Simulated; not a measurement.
## Charge state +1 of Cd_Li in LiNbF6 (R-3)

How does the lattice of LiNbF6 (R-3) respond to Cd_Li at charge +1, and which states lie at the filling edge? The model is a cell of 64 host atoms with 1 Li taken out and 1 Cd put in.

Calculated with an electronic-structure code; plane-wave PAW DFT, PBEsol; relaxation and single points of a defect supercell at fixed charge in a uniform background.

Most raw output is cut from this account.

## (1) The starting structure

The cell holds 64 atoms: 7 Li, 8 Nb, 48 F and 1 Cd. Its edges and angles: a = 11.121 Å, b = 11.121 Å, c = 11.121 Å, α = 60.0°, β = 60.0°, γ = 60.0°. It derives from LiNbF6 (space group R-3). Nearest the centre at fractional (0.250, 0.250, 0.750): Cd9 at 0.00 Å, F11 at 2.03 Å, F15 at 2.03 Å, F12 at 2.03 Å, F13 at 2.03 Å, F14 at 2.03 Å, F16 at 2.03 Å, Nb58 at 3.93 Å. The cell carries charge +1.

Structure file:

```xyz
64
Lattice="5.5583 3.2091 9.0824 -5.5583 3.2091 9.0824 0.0000 -6.4182 9.0824" Properties=species:S:1:pos:R:3 pbc="T T T"
Li    0.0000    0.0000    6.8118
Nb    0.0000    0.0000    0.0000
F    -1.4406   -0.8177    7.9843
F     0.0121    1.6565    7.9843
F     1.4285   -0.8388    7.9843
F     1.4406    0.8177    5.6393
F    -0.0121   -1.6565    5.6393
F    -1.4285    0.8388    5.6393
Cd    0.0000   -3.2091   11.3530
Nb    0.0000   -3.2091    4.5412
F    -1.4406   -4.0268   12.5255
F     0.0121   -1.5526   12.5255
F     1.4285   -4.0478   12.5255
F     1.4406   -2.3914   10.1805
F    -0.0121   -4.8656   10.1805
F    -1.4285   -2.3703   10.1805
Li   -2.7791    1.6045   11.3530
Nb   -2.7791    1.6045    4.5412
F    -4.2198    0.7868   12.5255
F    -2.7670    3.2610   12.5255
F    -1.3507    0.7658   12.5255
F    -1.3385    2.4223   10.1805
F    -2.7913   -0.0519   10.1805
F    -4.2076    2.4433   10.1805
Li   -2.7791   -1.6045   15.8942
Nb   -2.7791   -1.6045    9.0824
F    -4.2198   -2.4223   17.0667
F    -2.7670    0.0519   17.0667
F    -1.3507   -2.4433   17.0667
F    -1.3385   -0.7868   14.7217
F    -2.7913   -3.2610   14.7217
F    -4.2076   -0.7658   14.7217
Li    2.7791    1.6045   11.3530
Nb    2.7791    1.6045    4.5412
F     1.3385    0.7868   12.5255
F     2.7913    3.2610   12.5255
F     4.2076    0.7658   12.5255
F     4.2198    2.4223   10.1805
F     2.7670   -0.0519   10.1805
F     1.3507    2.4433   10.1805
Li    2.7791   -1.6045   15.8942
Nb    2.7791   -1.6045    9.0824
F     1.3385   -2.4223   17.0667
F     2.7913    0.0519   17.0667
F     4.2076   -2.4433   17.0667
F     4.2198   -0.7868   14.7217
F     2.7670   -3.2610   14.7217
F     1.3507   -0.7658   14.7217
Li    0.0000    3.2091   15.8942
Nb    0.0000    3.2091    9.0824
F    -1.4406    2.3914   17.0667
F     0.0121    4.8656   17.0667
F     1.4285    2.3703   17.0667
F     1.4406    4.0268   14.7217
F    -0.0121    1.5526   14.7217
F    -1.4285    4.0478   14.7217
Li    0.0000    0.0000   20.4355
Nb    0.0000    0.0000   13.6236
F    -1.4406   -0.8177   21.6080
F     0.0121    1.6565   21.6080
F     1.4285   -0.8388   21.6080
F     1.4406    0.8177   19.2629
F    -0.0121   -1.6565   19.2629
F    -1.4285    0.8388   19.2629
```

Screening for the image-charge correction: ε∞ = 2.11, ε0 = 6.37, from a response run on this crystal (DFPT, PBEsol) at that run's own cell.

The cell's shortest repeat is 11.1 Å.

## (2) Relaxing the atoms, PBEsol

Random displacements of about 0.05 Å break the site symmetry at the start, so that the relaxation can reach a distorted minimum if there is one. Forces are taken at one point at (¼, ¼, ¼). The cell holds 1 electron fewer than the neutral one, with a uniform background that keeps it neutral on the whole.

qp1.relax/input.yaml reads:

```yaml
crystal:
  lattice:
    - [2.77914158, 1.60453816, 4.54121163]
    - [-2.77914158, 1.60453816, 4.54121163]
    - [0.0, -3.20907626, 4.54121165]
  atoms:
    - { symbol: Li, position: [0.5, 0.5, 0.5] }
    - { symbol: Nb, position: [0.0, 0.0, 0.0] }
    - { symbol: F, position: [0.2419393, 0.76031231, 0.7559414] }
    - { symbol: F, position: [0.76031231, 0.7559414, 0.2419393] }
    - { symbol: F, position: [0.7559414, 0.2419393, 0.76031231] }
    - { symbol: F, position: [0.7580607, 0.23968769, 0.2440586] }
    - { symbol: F, position: [0.23968769, 0.2440586, 0.7580607] }
    - { symbol: F, position: [0.2440586, 0.7580607, 0.23968769] }
  supercell: [2, 2, 2]
  defects: [{ substitution: { at: 8, symbol: Cd } }]
total_charge: 1
basis:
  ecutwfc: 420
  xc_grid: 2
hamiltonian:
  xc: pbesol
kpoints:
  mp_grid: { grid: [1, 1, 1], shift: [0.25, 0.25, 0.25] }
scf:
  occupations: { method: fixed }
  max_iter: 100
output:
  forces: true
  charged_corrections: { epsilon: 2.11, static_epsilon: 6.37 }
relax:
  f_tol: 0.02
  max_steps: 80
  random_displacement: { amplitude: 0.05, seed: 5401 }
checkpoint:
  write: "../qp1.relax.run"
  compress: false
  write_wavefunctions: true
  write_every: 100000
```

On the command line:

```console
$ dft run input.yaml --threads 4 --pin off --max-ram 7536MiB --backend cpu --events-out ev --progress --plain --runs-dir out
```

It took 79 s on 4 threads of Intel Xeon 6975P-C (Granite Rapids), shared host; peak memory 2 GiB.

Step by step:

```csv
step,energy less that of the first step (eV),largest force component (eV/Å)
1,0.0000,3.5793
2,-1.7927,1.3029
3,-1.9624,0.6239
4,-2.1008,0.1303
5,-2.2209,0.2330
6,-2.2967,0.0412
7,-2.3008,0.0900
8,-2.3047,0.0379
9,-2.3055,0.0025
```

The atoms that moved most (Å, from the sites as typed, ahead of the random displacement, the mean shift of all atoms taken out):

```csv
atom,dx,dy,dz,length
F15,-0.435,-0.089,-0.084,0.452
F12,0.435,0.089,0.085,0.452
F13,-0.138,-0.421,0.082,0.450
F11,-0.293,0.331,0.086,0.450
F16,0.138,0.421,-0.082,0.450
F14,0.293,-0.330,-0.085,0.449
F52,0.374,-0.059,-0.024,0.379
F51,-0.135,0.354,-0.023,0.379
```

The largest force component ends at 0.0025 eV/Å, within the tolerance of 0.02 eV/Å. The energy fell by 2.31 eV, counted from the randomly displaced start.

Neighbours of Cd9 at the end:

```csv
atom,distance (Å)
F16,2.197
F11,2.197
F14,2.197
F13,2.197
F15,2.197
F12,2.197
Nb2,4.050
Nb58,4.050
Nb26,4.050
Nb18,4.050
Nb34,4.051
Nb42,4.051
```

## (3) Single point

The relaxed structure is kept and the sampling changed to a 2×2×2 shifted mesh. This run also reports how far each state near the gap is spread.

The sampling is now a 2×2×2 shifted mesh.

qp1.point/input.yaml reads:

```yaml
crystal:
  checkpoint: "../qp1.relax.run"
  host: checkpoint
total_charge: 1
basis:
  ecutwfc: 420
  xc_grid: 2
hamiltonian:
  xc: pbesol
kpoints:
  mp_grid: { grid: [2, 2, 2], shift: [0.5, 0.5, 0.5] }
scf:
  occupations: { method: fermi_dirac, width: 0.01 }
  max_iter: 100
output:
  forces: true
  eigenvalues: true
  charged_corrections:
    epsilon: 2.11
    static_epsilon: 6.37
    defect_position: [0.25, 0.25, 0.75]
  eigenstates: { localisation: true }
  populations: true
  band_densities: [{ bands: [v1, v1] }, { bands: [c1, c1] }]
  write_density: true
  write_potential: true
  volumetric_format: npy
checkpoint:
  read: "../qp1.relax.run"
  write: "../qp1.point.run"
  compress: false
  write_wavefunctions: false
  write_every: 100000
```

Elapsed: 49 s, on 4 threads; peak memory 5.2 GiB.

Under PBEsol at a 2×2×2 shifted mesh the largest force component on this structure is 0.01 eV/Å.

States next to the filling edge at the first k-point, on the run's own zero (eigenstates.tsv). The participation number counts the atoms that a state is spread over, of 64; bands count from 0.

```csv
spin,band,energy (eV),occupation,participation,largest share on,share
both,234,-0.782,2.00,12.5,F60,0.11
both,235,-0.782,2.00,12.5,F40,0.11
both,236,-0.780,2.00,14.5,F43,0.08
both,237,-0.645,2.00,20.6,F60,0.08
both,238,-0.645,2.00,22.8,F37,0.07
both,239,-0.645,2.00,23.2,F46,0.06
both,240,4.657,0.00,13.3,Nb26,0.11
both,241,4.669,0.00,13.7,Nb18,0.11
both,242,4.674,0.00,11.6,Nb42,0.16
both,243,4.674,0.00,11.6,Nb2,0.17
both,244,4.706,0.00,10.2,Nb18,0.18
```

Under PBEsol at the first k-point of a 2×2×2 shifted mesh, the highest filled state is spread over 23 of 64 atoms, and the lowest empty one, 5.30 eV above it, is spread over 13 of 64 atoms.

Löwdin populations of the atoms near the centre, and their excess over far atoms of the same element, which can also hold differences between inequivalent host sites (the log counts sites from 0):

```csv
atom,distance from the centre (Å),electrons,excess
Cd9,0.01,18.385,-
F11,2.19,7.469,0.069
F16,2.19,7.469,0.069
F12,2.20,7.469,0.069
F15,2.20,7.469,0.069
F13,2.20,7.469,0.069
F14,2.20,7.469,0.069
Nb26,4.05,11.053,0.000
```

Smooth density of the highest filled band in the ac plane at fractional y = 0.250, through the centre, with atoms of Li and Cd within 0.45 Å of it.

Values in units of 1e-3 Å⁻³, 13 rows by 16 columns, each cell a mean:
```
0.0 0.0 0.0 0.0 0.0 0.0 0.0 0.0 0.1 0.4 1.0 0.4 0.0 0.0 0.0 0.0
0.0 0.0 0.0 0.0 0.0 0.0 0.0 0.1 0.4 0.3 0.3 0.3 0.0 0.0 0.0 0.0
0.0 0.0 0.0 0.0 0.0 0.0 0.0 0.0 0.1 0.1 0.0 0.0 0.0 0.0 0.0 0.0
0.0 0.0 0.0 0.0 0.0 0.0 0.0 0.0 0.0 0.0 0.0 0.0 0.0 0.0 0.0 0.0
0.1 0.0 0.0 0.0 0.0 0.0 0.0 0.0 0.0 0.0 0.0 0.0 0.1 0.1 0.2 0.5
0.1 0.0 0.0 0.0 0.0 0.0 0.0 0.0 0.0 0.0 0.0 0.0 0.2 0.9 0.5 0.1
0.0 0.0 0.0 0.0 0.0 0.0 0.0 0.0 0.0 0.0 0.0 0.0 0.0 0.3 0.3 0.1
0.4 0.3 0.0 0.0 0.1 0.2 0.1 0.1 0.2 0.1 0.0 0.0 0.2 0.4 0.1 0.1
0.8 0.9 0.1 0.0 0.0 0.4 0.2 0.0 0.4 0.3 0.0 0.0 0.2 1.0 0.6 0.1
0.1 0.2 0.1 0.0 0.0 0.0 0.1 0.0 0.0 0.1 0.1 0.0 0.0 0.1 0.2 0.0
0.0 0.1 0.3 0.1 0.0 0.0 0.7 0.9 0.1 0.4 1.0 0.3 0.0 0.0 0.2 0.3
0.2 0.1 0.3 0.1 0.0 0.0 0.3 0.8 0.3 0.1 0.6 0.5 0.0 0.0 0.1 0.3
0.0 0.0 0.0 0.0 0.0 0.0 0.0 0.0 0.0 0.2 0.2 0.1 0.0 0.0 0.0 0.0
```
Columns run along a (11.1 Å), rows up along c (11.1 Å). Atoms in or near the plane, at fractional coordinates: Li at (0.25, 0.25), Cd at (0.25, 0.75), Li at (0.75, 0.25), Li at (0.75, 0.75).

Smooth density of the lowest empty band in the ac plane at fractional y = 0.250, through the centre, with atoms of Li and Cd within 0.45 Å of it.

Values in units of 1e-3 Å⁻³, 13 rows by 16 columns, each cell a mean:
```
0.2 0.2 0.3 0.2 0.2 0.1 0.0 0.0 0.0 0.0 0.0 0.0 0.0 0.0 0.0 0.1
0.9 0.4 1.6 1.8 1.2 0.6 0.1 0.1 0.2 0.0 0.0 0.0 0.0 0.1 0.0 0.2
0.4 0.4 1.9 2.0 2.4 1.9 0.5 0.1 0.3 0.2 0.0 0.0 0.0 0.1 0.1 0.1
0.2 0.4 1.8 2.5 3.9 1.8 0.7 0.3 0.1 0.1 0.1 0.1 0.0 0.1 0.1 0.3
0.2 0.1 0.7 1.6 1.9 2.1 0.6 0.9 0.4 0.0 0.1 0.1 0.0 0.0 0.0 0.3
0.0 0.0 0.1 0.3 0.4 0.5 0.3 0.3 0.2 0.0 0.0 0.0 0.0 0.0 0.0 0.0
0.0 0.0 0.0 0.1 0.1 0.0 0.0 0.0 0.1 0.0 0.0 0.0 0.0 0.0 0.0 0.0
0.0 0.0 0.1 0.1 0.2 0.1 0.0 0.0 0.2 0.1 0.1 0.1 0.0 0.0 0.0 0.0
0.0 0.0 0.0 0.1 0.1 0.1 0.0 0.0 0.0 0.0 0.1 0.1 0.0 0.0 0.0 0.0
0.0 0.0 0.1 0.1 0.1 0.1 0.0 0.0 0.0 0.0 0.1 0.1 0.0 0.1 0.0 0.0
0.0 0.0 0.0 0.1 0.0 0.0 0.0 0.0 0.0 0.0 0.0 0.0 0.0 0.1 0.0 0.0
0.0 0.0 0.1 0.2 0.1 0.1 0.0 0.0 0.0 0.0 0.0 0.0 0.1 0.1 0.1 0.2
0.1 0.0 0.0 0.1 0.1 0.0 0.0 0.0 0.0 0.0 0.0 0.0 0.0 0.0 0.1 0.1
```
Columns run along a (11.1 Å), rows up along c (11.1 Å). Atoms in or near the plane, at fractional coordinates: Li at (0.25, 0.25), Cd at (0.25, 0.75), Li at (0.75, 0.25), Li at (0.75, 0.75).

Valence density in the ac plane at fractional y = 0.250, through the centre, with atoms of Li and Cd within 0.45 Å of it. It is the smooth field of the valence electrons, not physical close to the nuclei.

Values in e/Å³, 13 rows by 16 columns, each cell a mean:
```
 0  0  0  0  0  0  0  0  0  0  0  0  0  0  0  0
 0  0  0  0  0  0  0  0  0  0  0  0  0  0  0  0
 0  0  1  8  6  0  0  0  0  0  0  1  1  0  0  0
 0  0  0  6 14  2  0  0  0  0  0  1  3  0  0  0
 0  0  0  0  1  1  0  0  0  0  0  0  0  0  0  0
 0  0  0  0  0  0  0  0  0  0  0  0  0  0  0  0
 0  0  0  0  0  0  0  0  0  0  0  0  0  0  0  0
 0  0  0  0  0  0  0  0  0  0  0  0  0  0  0  0
 0  0  0  0  0  0  0  0  0  0  0  0  0  0  0  0
 0  0  0  2  3  0  0  0  0  0  0  2  3  0  0  0
 0  0  0  0  1  0  0  0  0  0  0  0  1  0  0  0
 0  0  0  0  0  0  0  0  0  0  0  0  0  0  0  0
 0  0  0  0  0  0  0  0  0  0  0  0  0  0  0  0
```
Columns run along a (11.1 Å), rows up along c (11.1 Å). Atoms in or near the plane, at fractional coordinates: Li at (0.25, 0.25), Cd at (0.25, 0.75), Li at (0.75, 0.25), Li at (0.75, 0.75).

## (4) One more run at this charge

The same structure is run with another model, to see what that does to the forces and levels; the change is named below.

qp1.try0/input.yaml reads:

```yaml
crystal:
  lattice:
    - [5.55828316, 3.20907631, 9.08242326]
    - [-5.55828316, 3.20907631, 9.08242326]
    - [0.0, -6.41815253, 9.08242329]
  atoms:
    - { symbol: Li, position: [0.25043625, 0.2493139, 0.25016993] }
    - { symbol: Nb, position: [-0.00746294, -0.00789626, 0.00776379] }
[... 6 atom lines left out ...]
    - { symbol: Cd, position: [0.25047535, 0.24929359, 0.75017811] }
[... 1 atom line left out ...]
    - { symbol: F, position: [0.11542183, 0.42611019, 0.84694746] }
    - { symbol: F, position: [0.42746745, 0.34587654, 0.61501487] }
    - { symbol: F, position: [0.34720655, 0.11378454, 0.92705268] }
    - { symbol: F, position: [0.38558025, 0.07251854, 0.65335103] }
    - { symbol: F, position: [0.0735001, 0.15269716, 0.88536375] }
    - { symbol: F, position: [0.15373594, 0.38476959, 0.57334054] }
[... 1 atom line left out ...]
    - { symbol: Nb, position: [-0.00714184, 0.50722554, 0.00742258] }
[... 7 atom lines left out ...]
    - { symbol: Nb, position: [-0.00674157, 0.50698056, 0.49223392] }
[... 15 atom lines left out ...]
    - { symbol: Nb, position: [0.50810145, -0.00862327, 0.49289778] }
[... 15 atom lines left out ...]
    - { symbol: Nb, position: [0.50847042, 0.50644022, 0.49259907] }
[... 5 atom lines left out ...]
    - { symbol: F, position: [0.64253396, 0.86025077, 0.5982735] }
  host:
    repeats: [2, 2, 2]
    atoms:
      - { symbol: Li, position: [0.5, 0.5, 0.5] }
      - { symbol: Nb, position: [0.0, 0.0, 0.0] }
      # ... 6 more atoms of the perfect host
total_charge: 1
basis:
  ecutwfc: 420
  xc_grid: 2
hamiltonian:
  xc: pbesol
  hubbard: { sites: [{ species: Nb, l: d, u_eff: 2.0 }], double_counting: fll }
  dispersion: d4
kpoints:
  mp_grid: { grid: [1, 1, 1], shift: [0.25, 0.25, 0.25] }
scf:
  occupations: { method: fixed }
  initial_density: { chi_scale: 0.0 }
  max_iter: 100
output:
  forces: true
  eigenvalues: true
  charged_corrections:
    epsilon: 2.11
    static_epsilon: 6.37
    defect_position: [0.25, 0.25, 0.75]
```

Run time: 19 s. Hardware: 4 threads; peak memory 2 GiB.

The change under test: hamiltonian.hubbard, scf.initial_density.chi_scale = 0.0 and hamiltonian.dispersion = "d4". Keys that steer the run, such as step limits, occupations and the start, can differ too, as the input shows.

With another functional, other potentials or another cell content the total energies don't compare. The largest force component is 0.048 eV/Å, against 0.002 at the end of the first run.

From the caveats of place-levels on the PBEsol run of this state at a 2×2×2 shifted mesh, each cut to its opening words:

- charge +1: it parts from the run at its places by a charge that spreads by about 4 Å along one vector (1.6 Å or more is wide), by its potential at epsilon 2.11, taken for [...]
- charge +1: its alignment with the host at atomic sites is doubtful: the mean over the far sites moves by -0.5876 eV from their farther parts to their nearer, more than [...]

## (5) Summary of results

| Property | Result |
| --- | --- |
| charge | +1 |
| total moment | none, the run has no spin polarisation |
| energy gained in the first finished relaxation of this state as set up | 2.31 eV, from the randomly displaced start |
| largest displacement from the ideal sites | 0.45 Å |
| neighbours of Cd9 | F 2.20, F 2.20, F 2.20, F 2.20, F 2.20, F 2.20 Å |
| move of Cd9 off its site | 0.00 Å |
| highest filled state at the first k-point | spread over 23 of 64 atoms |
| lowest empty state at the first k-point | 5.30 eV above it, spread over 13 of 64 atoms |

What this shows: At charge +1 the cell relaxes by 2.31 eV from its start (a figure that depends in part on that start) in its first finished relaxation; after the last one (PBEsol) atoms stand up to 0.45 Å from the ideal sites; at the first k-point the highest filled state is spread over 23 of 64 atoms and the lowest empty one lies 5.30 eV above it. place-levels (PBEsol) holds charge +1 at 0 μB, and puts (+1/0) at 5.22 eV above the valence top, with a gap of 5.46 eV. The energy fell by 2.306 eV from the randomly displaced start; against the sites as typed, F15 ends farthest off, by 0.45 Å, once the mean shift is taken out. Against a neutral run at the same places, place-levels reads the difference in charge as wide (4.04 Å where it is widest against the cell, wide from 1.57 Å); the carrier so read can be that of either run. What this leaves open: PBEsol makes the gap too small and tends to spread out bound carriers; spin–orbit coupling, which can matter with heavy atoms, is left out.

[Logs are printed without paths, hosts, clocks, repeated set-up lines and the standing remarks that a program may print on its own settings, such as how far it seeks lower states.]

[Hosts, paths, dates, database ids (printed as entryN), source tags and the programs' standing remarks are cut or masked in the printed files.]

[A defect's name tells the site on which it was built; relaxed atoms can leave that site.]

[For some hosts the program warned that the k-mesh of the response run may be too coarse for force constants and the static dielectric constant; such warnings are not shown here.]
